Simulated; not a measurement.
## AlN (P6_3mc): phonons and vibrational spectra

How does AlN (P6_3mc) vibrate, and is this structure a minimum?

Method: DFT PBE, scalar-relativistic, plane waves, PAW.

The database entry behind the starting cell differs from later determinations by our own check (inner coordinate u about 0.002 short), so it need not match the best structure at ambient conditions.

### Step 1. Starting point

Symmetry: P6_3mc, No. 186, hexagonal system. Conventional cell: a = 3.113 Å, b = 3.113 Å, c = 4.981 Å, α = 90.00°, β = 90.00°, γ = 120.00°. Nearest to Al lie 4 N at 1.89 Å. Nearest to N lie 4 Al at 1.89 Å. Farther neighbours and most contacts between anions are not listed.

### Step 2. Relaxation

Harmonic phonons are second derivatives at a point where the forces vanish, and they are wanted at zero stress, so atoms and cell are relaxed first.

Contents of input.yaml:

```yaml
crystal:
  lattice:
    - [3.113, 0.0, 0.0]
    - [-1.5565, 2.695937082, 0.0]
    - [0.0, 0.0, 4.981]
  atoms:
    - { symbol: Al, position: [0.3333333333, 0.6666666667, 0.0] }
    - { symbol: Al, position: [0.6666666667, 0.3333333333, 0.5] }
    - { symbol: "N", position: [0.3333333333, 0.6666666667, 0.38] }
    - { symbol: "N", position: [0.6666666667, 0.3333333333, 0.88] }
kpoints:
  mp_grid: { grid: [9, 9, 4] }
hamiltonian:
  xc: pbe
scf:
  occupations: { method: gaussian, width: 0.02 }
output:
  forces: true
  stress: true
  eigenvalues: true
  write_density: true
  write_potential: true
  elf: true
  volumetric_format: npy
relax:
  adjacent_minimum: "off"
  f_tol: 0.005
  max_steps: 80
  cell: { stress_tol: 0.05 }
```

Started as:

```sh
$ dft run input.yaml --threads 4 --pin off --max-ram 7168MiB --backend cpu --events-out ev --progress --plain --runs-dir out
```

Numbers of over 12 decimals in the logs are rounded to 6 here.

The program printed:

```text
Engine: dft, aarch64-unknown-linux-gnu
Pseudopotentials: kind: paw
Pseudopotential: Al, paw, valence charge 3, recommended cutoff 420 eV (normal), Al.paw
Pseudopotential: N, paw, valence charge 5, recommended cutoff 420 eV (normal), N.paw
Functional definition: PBE
  parameter kappa = 0.804
  parameter beta = 0.066725
  exchange = pbe_x(kappa = kappa, mu = beta*pi^2/3)
  correlation = pbe_c(beta = beta)
Crystal: 4 atoms, lattice volume = 41.803 Å³
Basis set: ecut = 420 eV, 809 PW (Γ), exchange–correlation on 48×48×72 points (8 copies of the dense FFT grid, shifted against one another)
Bands: 12, of which v1, the nominal top of the filled ones, is band 8 counted from 1 (7 counted from 0)
Symmetry: 12 space group operations
Space group: P63mc (ITA 186), of the structure as read, at distance tolerance 3.5e-5 Å
k-points: 36 of 324 (time reversal used)
Non-local potential: Al, projectors of the file, l = 0: 2, l = 1: 2, l = 2: 1
Non-local potential: N, projectors of the file, l = 0: 2, l = 1: 2, l = 2: 1
PAW form: soft (Blöchl's): semilocal exchange-correlation on the pseudo side does not see the compensation charge
PAW one-centre angular grid: Al, 110 points (default); XC on 64 Gauss nodes
PAW one-centre angular grid: N, 110 points (default); XC on 64 Gauss nodes
Initial density: superposition of atomic densities (neutral atoms: chi_scale 0, normalization atom), corrected by the library's trained network
Initial wavefunctions: pseudopotential atomic-orbital guess
Functional: x = pbe(κ = 0.804, μ = 0.219515), c = pbe(β = 0.066725)
SCF iter   1: F=—  HF=-1848.497661 eV  |F-HF|=—  |Δ(HF+E_count)|=         —  Δρ=8.33e-4  dr2=1.43e-4  ethr=1.77e-3  ⟨swp⟩=6.2  Hψ=2925  notcnv=0
preconditioner: auto → none  [insulator: Δε(μ)=4.209 eV  Ē_g=13.123 eV  σ=0.020 eV  W_gap=1.00  n_scr=2 (ndim 8)  ℏωp=23.0 eV  f_vac=0.000  D(μ)=0.00/eV (n_scr^D=0)  ε∞_Penn≈4.1]
SCF iter   2: F=—  HF=-1848.497990 eV  |F-HF|=—  |Δ(HF+E_count)|=   3.29e-4  Δρ=3.98e-4  dr2=2.04e-5  ethr=8.95e-7  ⟨swp⟩=2.2  Hψ=1037  notcnv=0
SCF iter   3: F=—  HF=-1848.497848 eV  |F-HF|=—  |Δ(HF+E_count)|=   1.42e-4  Δρ=7.09e-5  dr2=7.84e-7  ethr=1.27e-7  ⟨swp⟩=2.4  Hψ=709  notcnv=0
iter 4 did not close the SCF: its close was put off for the readings that it lacked (scf_convergence_deferred on its scf_iter line)
SCF iter   4: F=-1848.497851 eV  HF=-1848.497851 eV  |F-HF|=1.09e-8  |Δ(HF+E_count)|=   2.56e-6  Δρ=8.99e-6  dr2=1.40e-8  ethr=4.90e-9  ⟨swp⟩=2.0  Hψ=705  notcnv=0
iter 5 did not close the SCF: its close was put off for the readings that it lacked (scf_convergence_deferred on its scf_iter line)
SCF iter   5: F=-1848.497851 eV  HF=-1848.497851 eV  |F-HF|=4.01e-10  |Δ(HF+E_count)|=   1.29e-8  Δρ=1.73e-6  dr2=6.09e-10  ethr=8.76e-11  ⟨swp⟩=2.4  Hψ=715  notcnv=0
SCF iter   6: F=-1848.497851 eV  HF=-1848.497851 eV  |F-HF|=7.28e-12  |Δ(HF+E_count)|=  1.77e-10  Δρ=1.80e-7  dr2=5.32e-12  ethr=3.81e-12  ⟨swp⟩=4.1  Hψ=2116  notcnv=0
SCF 1 converged in 6 iterations: F = -1848.497851 eV  dr2 = 5.32e-12
  greatest PAW one-centre occupation: 0.788 electrons in one spin orbital (limit 2), on the N atom at site 3 (counted from 0), in its partial waves of l = 0
relax step   1: F+E_penalty+E_count = -1848.49785083 eV  Δ(F+E_penalty+E_count) = +0.000e0 eV  max|allowed force component| = 1.291e-1 eV/Å  Δτ_max = 0.0000 Å  P = +3.722 GPa  Ω = 41.803 Å³  (6 SCF iters, accepted)
Crystal: 4 atoms, lattice volume = 42.189 Å³
Basis set: ecut = 420 eV, 833 PW (Γ), exchange–correlation on 48×48×72 points (8 copies of the dense FFT grid, shifted against one another)
Initial density: handed on by an earlier stage of this run
Initial wavefunctions: those handed on with the density
iter 1 solved again at ethr=1.36e-5 eV; its pass at ethr=3.10e-3 eV (dr2=2.18e-3 eV) is discarded
SCF iter   1: F=—  HF=-1848.504726 eV  |F-HF|=—  |Δ(HF+E_count)|=         —  Δρ=2.15e-3  dr2=2.23e-3  ethr=1.36e-5  ⟨swp⟩=1.0  Hψ=2708  notcnv=0
preconditioner: auto → none  [insulator: Δε(μ)=4.115 eV  Ē_g=13.041 eV  σ=0.020 eV  W_gap=1.00  n_scr=2 (ndim 8)  ℏωp=22.9 eV  f_vac=0.000  D(μ)=0.00/eV (n_scr^D=0)  ε∞_Penn≈4.1]
SCF iter   2: F=—  HF=-1848.504079 eV  |F-HF|=—  |Δ(HF+E_count)|=   6.48e-4  Δρ=3.75e-4  dr2=6.73e-5  ethr=1.36e-5  ⟨swp⟩=2.2  Hψ=760  notcnv=0
SCF iter   3: F=—  HF=-1848.503833 eV  |F-HF|=—  |Δ(HF+E_count)|=   2.46e-4  Δρ=1.40e-4  dr2=5.91e-6  ethr=4.21e-7  ⟨swp⟩=2.0  Hψ=686  notcnv=0
iter 4 did not close the SCF: its close was put off for the readings that it lacked (scf_convergence_deferred on its scf_iter line)
SCF iter   4: F=-1848.503832 eV  HF=-1848.503832 eV  |F-HF|=1.08e-8  |Δ(HF+E_count)|=   5.63e-7  Δρ=8.49e-6  dr2=1.45e-8  ethr=3.70e-8  ⟨swp⟩=2.1  Hψ=724  notcnv=0
iter 5 did not close the SCF: its close was put off for the readings that it lacked (scf_convergence_deferred on its scf_iter line)
SCF iter   5: F=-1848.503832 eV  HF=-1848.503832 eV  |F-HF|=6.84e-10  |Δ(HF+E_count)|=   1.33e-8  Δρ=1.52e-6  dr2=5.09e-10  ethr=9.05e-11  ⟨swp⟩=2.7  Hψ=737  notcnv=0
SCF iter   6: F=-1848.503832 eV  HF=-1848.503832 eV  |F-HF|=6.37e-12  |Δ(HF+E_count)|=  8.12e-10  Δρ=1.80e-7  dr2=1.00e-11  ethr=3.18e-12  ⟨swp⟩=3.9  Hψ=2000  notcnv=0
SCF 2 converged in 6 iterations: F = -1848.503832 eV  dr2 = 1.00e-11
  greatest PAW one-centre occupation: 0.787 electrons in one spin orbital (limit 2), on the N atom at site 3 (counted from 0), in its partial waves of l = 0
relax step   2: F+E_penalty+E_count = -1848.50383196 eV  Δ(F+E_penalty+E_count) = -5.981e-3 eV  max|allowed force component| = 9.134e-2 eV/Å  Δτ_max = 0.0007 Å  P = +1.792 GPa  Ω = 42.189 Å³  energy of the carried Pulay correction = -1.193e-3 eV  (6 SCF iters, dr2 threshold 4.00e-7 eV, accepted)
Crystal: 4 atoms, lattice volume = 42.560 Å³
iter 1 solved again at ethr=1.27e-5 eV; its pass at ethr=3.10e-3 eV (dr2=2.03e-3 eV) is discarded
SCF iter   1: F=—  HF=-1848.506164 eV  |F-HF|=—  |Δ(HF+E_count)|=         —  Δρ=2.07e-3  dr2=2.09e-3  ethr=1.27e-5  ⟨swp⟩=1.0  Hψ=2704  notcnv=0
preconditioner: auto → none  [insulator: Δε(μ)=4.030 eV  Ē_g=12.974 eV  σ=0.020 eV  W_gap=1.00  n_scr=2 (ndim 8)  ℏωp=22.8 eV  f_vac=0.000  D(μ)=0.00/eV (n_scr^D=0)  ε∞_Penn≈4.1]
SCF iter   2: F=—  HF=-1848.505556 eV  |F-HF|=—  |Δ(HF+E_count)|=   6.08e-4  Δρ=3.75e-4  dr2=6.60e-5  ethr=1.27e-5  ⟨swp⟩=2.2  Hψ=748  notcnv=0
SCF iter   3: F=—  HF=-1848.505300 eV  |F-HF|=—  |Δ(HF+E_count)|=   2.56e-4  Δρ=1.36e-4  dr2=5.56e-6  ethr=4.12e-7  ⟨swp⟩=2.0  Hψ=688  notcnv=0
iter 4 did not close the SCF: its close was put off for the readings that it lacked (scf_convergence_deferred on its scf_iter line)
SCF iter   4: F=-1848.505299 eV  HF=-1848.505299 eV  |F-HF|=1.16e-8  |Δ(HF+E_count)|=   4.66e-7  Δρ=9.77e-6  dr2=2.03e-8  ethr=3.48e-8  ⟨swp⟩=2.1  Hψ=720  notcnv=0
iter 5 did not close the SCF: its close was put off for the readings that it lacked (scf_convergence_deferred on its scf_iter line)
SCF iter   5: F=-1848.505299 eV  HF=-1848.505299 eV  |F-HF|=1.34e-9  |Δ(HF+E_count)|=   1.45e-8  Δρ=2.16e-6  dr2=9.63e-10  ethr=1.27e-10  ⟨swp⟩=2.8  Hψ=756  notcnv=0
SCF iter   6: F=-1848.505299 eV  HF=-1848.505299 eV  |F-HF|=1.16e-11  |Δ(HF+E_count)|=   1.56e-9  Δρ=1.86e-7  dr2=1.09e-11  ethr=6.02e-12  ⟨swp⟩=4.2  Hψ=2040  notcnv=0
SCF 3 converged in 6 iterations: F = -1848.505299 eV  dr2 = 1.09e-11
relax step   3: F+E_penalty+E_count = -1848.50529925 eV  Δ(F+E_penalty+E_count) = -1.467e-3 eV  max|allowed force component| = 3.156e-2 eV/Å  Δτ_max = 0.0017 Å  P = +0.003 GPa  Ω = 42.560 Å³  energy of the carried Pulay correction = -2.333e-3 eV  (6 SCF iters, dr2 threshold 4.00e-7 eV, accepted)
[...]
relax step   4: F+E_penalty+E_count = -1848.50538775 eV  Δ(F+E_penalty+E_count) = -8.850e-5 eV  max|allowed force component| = 1.071e-3 eV/Å  Δτ_max = 0.0017 Å  P = -0.003 GPa  Ω = 42.558 Å³  energy of the carried Pulay correction = -2.326e-3 eV  (6 SCF iters, accepted)
[...]
relax step   5: F+E_penalty+E_count = -1848.50539063 eV  Δ(F+E_penalty+E_count) = -2.880e-6 eV  max|allowed force component| = 1.431e-4 eV/Å  Δτ_max = 0.0002 Å  P = +0.001 GPa  Ω = 42.558 Å³  energy of the carried Pulay correction = -2.326e-3 eV  (6 SCF iters, accepted)
[...]
relax step   6: F+E_penalty+E_count = -1848.50786843 eV  Δ(F+E_penalty+E_count) = -2.478e-3 eV  max|allowed force component| = 1.963e-4 eV/Å  Δτ_max = 0.0000 Å  P = +0.104 GPa  Ω = 42.558 Å³  stress off target by 1.09e-1 GPa  SCF on the basis re-selected at this cell (its energy is not comparable with the rows above)  (6 SCF iters)
[...]
relax step   7: F+E_penalty+E_count = -1848.50780700 eV  Δ(F+E_penalty+E_count) = +6.142e-5 eV  max|allowed force component| = 6.536e-5 eV/Å  Δτ_max = 0.0000 Å  P = +0.002 GPa  Ω = 42.581 Å³  energy of the carried Pulay correction = -6.886e-5 eV  (6 SCF iters, accepted)
iter 1 solved again at ethr=7.41e-9 eV; its pass at ethr=3.10e-3 eV (dr2=1.19e-6 eV) is discarded
SCF iter   1: F=—  HF=-1848.508101 eV  |F-HF|=—  |Δ(HF+E_count)|=         —  Δρ=6.44e-6  dr2=4.44e-9  ethr=7.41e-9  ⟨swp⟩=3.1  Hψ=4200  notcnv=0
preconditioner: auto → none  [insulator: Δε(μ)=4.034 eV  Ē_g=12.984 eV  σ=0.020 eV  W_gap=1.00  n_scr=2 (ndim 8)  ℏωp=22.8 eV  f_vac=0.000  D(μ)=0.00/eV (n_scr^D=0)  ε∞_Penn≈4.1]
SCF iter   2: F=—  HF=-1848.507863 eV  |F-HF|=—  |Δ(HF+E_count)|=   2.38e-4  Δρ=3.34e-6  dr2=1.35e-9  ethr=2.78e-11  ⟨swp⟩=3.2  Hψ=913  notcnv=0
SCF iter   3: F=—  HF=-1848.507863 eV  |F-HF|=—  |Δ(HF+E_count)|=  7.63e-10  Δρ=2.25e-6  dr2=5.22e-10  ethr=8.42e-12  ⟨swp⟩=1.0  Hψ=432  notcnv=0
iter 4 did not close the SCF: its close was put off for the readings that it lacked (scf_convergence_deferred on its scf_iter line)
SCF iter   4: F=-1848.507863 eV  HF=-1848.507863 eV  |F-HF|=4.09e-12  |Δ(HF+E_count)|=  8.64e-10  Δρ=1.63e-7  dr2=3.82e-12  ethr=3.26e-12  ⟨swp⟩=2.6  Hψ=721  notcnv=0
iter 5 did not close the SCF: its close was put off for the readings that it lacked (scf_convergence_deferred on its scf_iter line)
SCF iter   5: F=-1848.507863 eV  HF=-1848.507863 eV  |F-HF|=9.09e-13  |Δ(HF+E_count)|=  3.64e-12  Δρ=1.12e-7  dr2=1.69e-12  ethr=1.00e-12  ⟨swp⟩=1.0  Hψ=432  notcnv=0
iter 6 did not close the SCF: its close was put off for the readings that it lacked (scf_convergence_deferred on its scf_iter line)
SCF iter   6: F=-1848.507863 eV  HF=-1848.507863 eV  |F-HF|=9.09e-13  |Δ(HF+E_count)|=  6.82e-13  Δρ=7.55e-8  dr2=6.79e-13  ethr=1.00e-12  ⟨swp⟩=1.0  Hψ=432  notcnv=0
iter 7 did not close the SCF: its close was put off for the readings that it lacked (scf_convergence_deferred on its scf_iter line)
SCF iter   7: F=-1848.507863 eV  HF=-1848.507863 eV  |F-HF|=4.55e-13  |Δ(HF+E_count)|=  1.14e-12  Δρ=2.80e-8  dr2=9.31e-14  ethr=1.00e-12  ⟨swp⟩=1.0  Hψ=432  notcnv=0
SCF iter   8: F=-1848.507863 eV  HF=-1848.507863 eV  |F-HF|=4.55e-13  |Δ(HF+E_count)|=  2.27e-13  Δρ=1.16e-8  dr2=1.54e-14  ethr=1.00e-12  ⟨swp⟩=2.0  Hψ=1296  notcnv=0
SCF 8 converged in 8 iterations: F = -1848.507863 eV  dr2 = 1.54e-14
  greatest PAW one-centre occupation: 0.787 electrons in one spin orbital (limit 2), on the N atom at site 2 (counted from 0), in its partial waves of l = 0
relax step   8: F+E_penalty+E_count = -1848.50786302 eV  Δ(F+E_penalty+E_count) = -5.602e-5 eV  max|allowed force component| = 7.647e-5 eV/Å  Δτ_max = 0.0000 Å  P = +0.003 GPa  Ω = 42.581 Å³  stress off target by 5.52e-3 GPa  SCF on the basis re-selected at this cell (its energy is not comparable with the rows above)  (8 SCF iters)
basis re-selected at this cell: Δ(F+E_penalty+E_count) = -5.602e-5 eV, ΔP = +0.001 GPa vs the last step (what re-selecting the basis moved, of the pressure what is left beyond the Pulay correction that the steps carried, after the strain that the cell walked since its last selection, with what the two solves' SCF thresholds leave and, on support functions, any second-order correction that the steps lacked; it is no m [...]
SCF converged after 8 iterations
Free energy (F): -1848.507863 eV
Harris-Foulkes:  -1848.507863 eV  (|F-HF|=4.55e-13)
Internal energy: -1848.507863 eV  (E = F + TS)
E sigma→0 (E₀):  -1848.507863 eV
Fermi energy:    8.960204 eV
--- Per-component energies (eV) ---
  E_band       = 27.853169
  E_kinetic    = 317.321244
  E_local      = -451.607534  (includes V_loc(G=0)·N_el)
  E_nonlocal   = 110.503189
  E_hartree    = 156.641660
  E_xc         = -203.250025
  E_vxc        = -215.379973  (∫ρ·V_xc dr)
  E_paw        = -1190.066621  (= ΣΔE_a)
  E_vpaw       = -46.267271  (= ΣTr[D̂ρ^β])
  E_aug_tail   = 0.000195  (compensation charges beyond the density's cutoff)
  E_ewald      = -588.049970
  E_smearing   = -0.000000  (= −TS)
  E_closure    = -0.000000  (closes the sum)
  Σ components = -1848.507863   (vs F -1848.507863, Δ=0.00e0)
--- Forces (eV/Å), atoms counted from 1 ---
  atom   1  Al    -0.00000000     0.00000000    -0.00008243
  atom   2  Al    -0.00000000    -0.00000000    -0.00008243
  atom   3  N     -0.00000000    -0.00000000     0.00007051
  atom   4  N      0.00000000     0.00000000     0.00007051
  max |Σ_I F_I| component: 2.38e-5 eV/Å
--- Stress (GPa, compression-positive) ---
        0.001596       0.000000       0.000000
        0.000000       0.001596      -0.000000
        0.000000      -0.000000       0.005519
  P = ⅓ Tr σ = 0.0029 GPa (0.029 kbar)
--- Band table (eV; the first three rows and the last of 36) ---
  k-point 0: bands = [... 4 lower, 6.1010, 6.7404, 6.7404, 6.9433, 10.9771, 13.4565, 17.3963, 17.9787]
  k-point 1: bands = [... 4 lower, 6.1897, 6.1897, 6.6422, 6.6422, 11.9475, 13.5704, 17.0662, 17.9508]
  k-point 2: bands = [... 4 lower, 6.4116, 6.4116, 6.4116, 6.4116, 13.2500, 13.2500, 17.1192, 17.1192]
  k-point 35: bands = [... 4 lower, 3.1645, 3.1645, 6.1571, 6.1571, 14.2970, 14.2970, 14.6572, 14.6572]
--- Relaxed structure (6 steps of the walk, 6 accepted, 2 SCFs on fresh bases) ---
  F+E_penalty+E_count = -1848.50786302 eV   max|allowed force component| = 7.647e-5 eV/Å   (the final SCF, on the basis selected at the relaxed cell)
  cell:  # Å, volume = 42.5808 Å³
    - [3.130237, -6.379086824337832e-19, 0]
    - [-1.565119, 2.710865, 0]
    - [0, 0, 5.017977]
  atoms:
    - { symbol: Al, position: [0.333333, 0.666667, -0.000769506] }
    - { symbol: Al, position: [0.666667, 0.333333, 0.499230] }
    - { symbol: N, position: [0.333333, 0.666667, 0.380770] }
    - { symbol: N, position: [0.666667, 0.333333, 0.880770] }
```

Wall time 4.6 s (4 threads of Arm Neoverse V2, shared host); peak memory 0.33 GiB; 16 s of CPU time.

Relaxation path:

| step | energy less that of the first step (eV) | largest force component (eV/Å) | pressure (GPa) | volume (Å³) |
| --- | --- | --- | --- | --- |
| 1 | 0.0000 | 0.1291 | 3.72 | 41.80 |
| 2 | -0.0060 | 0.0913 | 1.79 | 42.19 |
| 3 | -0.0074 | 0.0316 | 0.00 | 42.56 |
| 4 | -0.0075 | 0.0011 | 0.00 | 42.56 |
| 5 | -0.0075 | 0.0001 | 0.00 | 42.56 |
| 6* | -0.0100 | 0.0002 | 0.10 | 42.56 |
| 7 | -0.0100 | 0.0001 | 0.00 | 42.58 |
| 8* | -0.0100 | 0.0001 | 0.00 | 42.58 |

Relaxation steps marked * repeat the geometry before them on a plane-wave basis chosen anew for their cell, so energy and pressure can jump there.

Forces are held to the 12 operations that the run works with; a distortion that breaks them can't arise in this run.

| conventional cell, symmetrised | before | after | change |
| --- | --- | --- | --- |
| a (Å) | 3.113 | 3.130 | +0.6 % |
| b (Å) | 3.113 | 3.130 | +0.6 % |
| c (Å) | 4.981 | 5.018 | +0.7 % |
| volume (Å³/atom) | 10.45 | 10.65 | +1.9 % |

The relaxed structure:

```cif
data_structure
_symmetry_space_group_name_H-M 'P 1'
_symmetry_Int_Tables_number 1
_cell_length_a 3.1302
_cell_length_b 3.1302
_cell_length_c 5.0180
_cell_angle_alpha 90.000
_cell_angle_beta 90.000
_cell_angle_gamma 120.000
_cell_volume 42.58
loop_
_atom_site_label
_atom_site_type_symbol
_atom_site_fract_x
_atom_site_fract_y
_atom_site_fract_z
_atom_site_occupancy
Al1 Al 0.33333 0.66667 0.99923 1
Al2 Al 0.66667 0.33333 0.49923 1
N3 N 0.33333 0.66667 0.38077 1
N4 N 0.66667 0.33333 0.88077 1
```

A gap read on the k-mesh alone can miss the band edges.

This step gave:

* pressure: 0.002903 GPa
* gap on the k-mesh: 4.034 eV
* volume per atom: 10.65 Å³
* direct gap on mesh: 4.034 eV

Electrostatic potential energy in the ac plane at fractional y = 0.333, with atoms of Al and N within 0.2 Å of it. With pseudopotentials it is smooth inside the atoms' cores, unlike the true potential.

Ten even steps from '_' (-41 eV) to '@' (10 eV):
```
%%%%######%%%%%%**--____::++%%@@
%%%%%%%%%%%%@@%%==________::##@@
@@@@%%%%%%@@@@##--________..**@@
@@@@@@@@@@@@@@%%==________::##@@
@@@@@@@@@@@@@@@@**::____..++%%@@
@@@@@@@@@@@@@@@@%%**====++%%@@@@
@@@@@@@@@@@@@@@@@@%%%%%%%%@@@@@@
@@@@@@@@@@@@@@@@%%%%%%%%%%%%@@@@
@@@@@@@@@@@@@@%%####******##%%@@
@@@@@@@@@@@@%%##************##%%
%%@@@@@@@@@@%%******######****##
%%@@@@@@@@@@##****##%%%%%%****##
%%@@@@@@@@%%##****%%%%@@%%##**##
%%@@@@@@@@@@##****##%%%%%%****##
%%@@@@@@@@@@%%******######****##
@@@@@@@@@@@@%%##************##%%
@@@@@@@@@@@@@@%%##********##%%@@
@@@@@@@@@@@@@@@@%%%%####%%%%@@@@
@@@@@@@@@@@@@@@@@@@@@@@@@@@@@@@@
@@@@@@@@@@@@@@@@@@@@@@@@@@@@@@@@
@@@@@@@@@@@@@@@@@@@@@@@@@@@@@@@@
@@@@@@@@@@@@@@@@@@@@@@@@@@@@@@@@
@@%%%%%%%%@@@@@@@@@@@@@@@@@@@@@@
%%%%%%##%%%%@@@@@@@@@@@@@@@@@@@@
%%%%######%%%%@@@@@@@@@@@@@@@@@@
%%########%%%%@@%%##++++**%%@@@@
```
Columns run along a (3.1 Å; values clipped at the 3rd and 97th percentile), rows up along c (5.0 Å). Atoms in or near the plane, at fractional coordinates: Al at (0.67, 0.50), N at (0.67, 0.88).

Valence density in the ac plane at fractional y = 0.333, with atoms of Al and N within 0.2 Å of it. It is the smooth field of the valence electrons, not physical close to the nuclei.

Ten even steps from '0' (0.1 e/Å³) to '9' (3.6 e/Å³):
```
0000001235776421
0000001258998631
0000001359999731
0000001258999631
0000001236887421
0000000123554210
0000000012222110
0000000001111100
0000000000000000
0000000000000000
0000000000000000
0000000000000000
0000000000000000
0011100000000000
0111110000000000
0111110000000000
0111100000000000
0000000000000000
0000000000000000
0000000000000000
0000000000000000
0000000000000000
0000000000000000
0000000000000000
0000000011111100
0000000123443211
```
Columns run along a (3.1 Å), rows up along c (5.0 Å). Atoms in or near the plane, at fractional coordinates: Al at (0.67, 0.50), N at (0.67, 0.88).

ELF in the ac plane at fractional y = 0.333, with atoms of Al and N within 0.2 Å of it. It is the smooth field of the valence electrons, not physical close to the nuclei.

Ten even steps from '_' (0.00) to '@' (0.88):
```
%%++::..--##@@@@@@%%####%%@@@@@@
%%++::..==##@@@@@@##--::++%%@@@@
%%++::..==##@@@@%%++..__--%%@@@@
##==::..--**%%@@%%**::::++%%@@%%
**--....::++##%%@@%%##**%%%%@@%%
++::....::==**%%@@@@@@@@@@@@%%##
--..____..--++##@@@@@@@@@@@@%%**
::..____....--**%%@@@@@@@@%%##==
....____....::--**##%%%%%%**==::
..............::::::----::::::..
::----------::..______________::
++++******++==..______________--
############**--____________..++
%%%%%%%%%%%%##==..__________--##
%%%%%%%%%%%%##++::__________==##
%%%%%%%%%%%%##**--..______::++##
############**++--..____..::++**
**########**++==--........::==++
++********++==--::....__....::==
--==++++++==--::..________....::
::--====--::......__________....
..::::::::......................
..............::----====----::::
::........::--++************++==
++::....::==**##%%%%%%%%%%%%%%##
##==....--**%%@@@@@@%%%%@@@@@@%%
```
Columns run along a (3.1 Å), rows up along c (5.0 Å). Atoms in or near the plane, at fractional coordinates: Al at (0.67, 0.50), N at (0.67, 0.88).

In this step the volume went from 10.45 to 10.65 Å³/atom.

[end of part 1 of 2]

[Logs are printed without paths, hosts, clocks, repeated set-up lines and the standing remarks that a program may print on its own settings, such as how far it seeks lower states.]

[Hosts, paths, dates, database ids (printed as entryN), source tags and the programs' standing remarks are cut or masked in the printed files.]
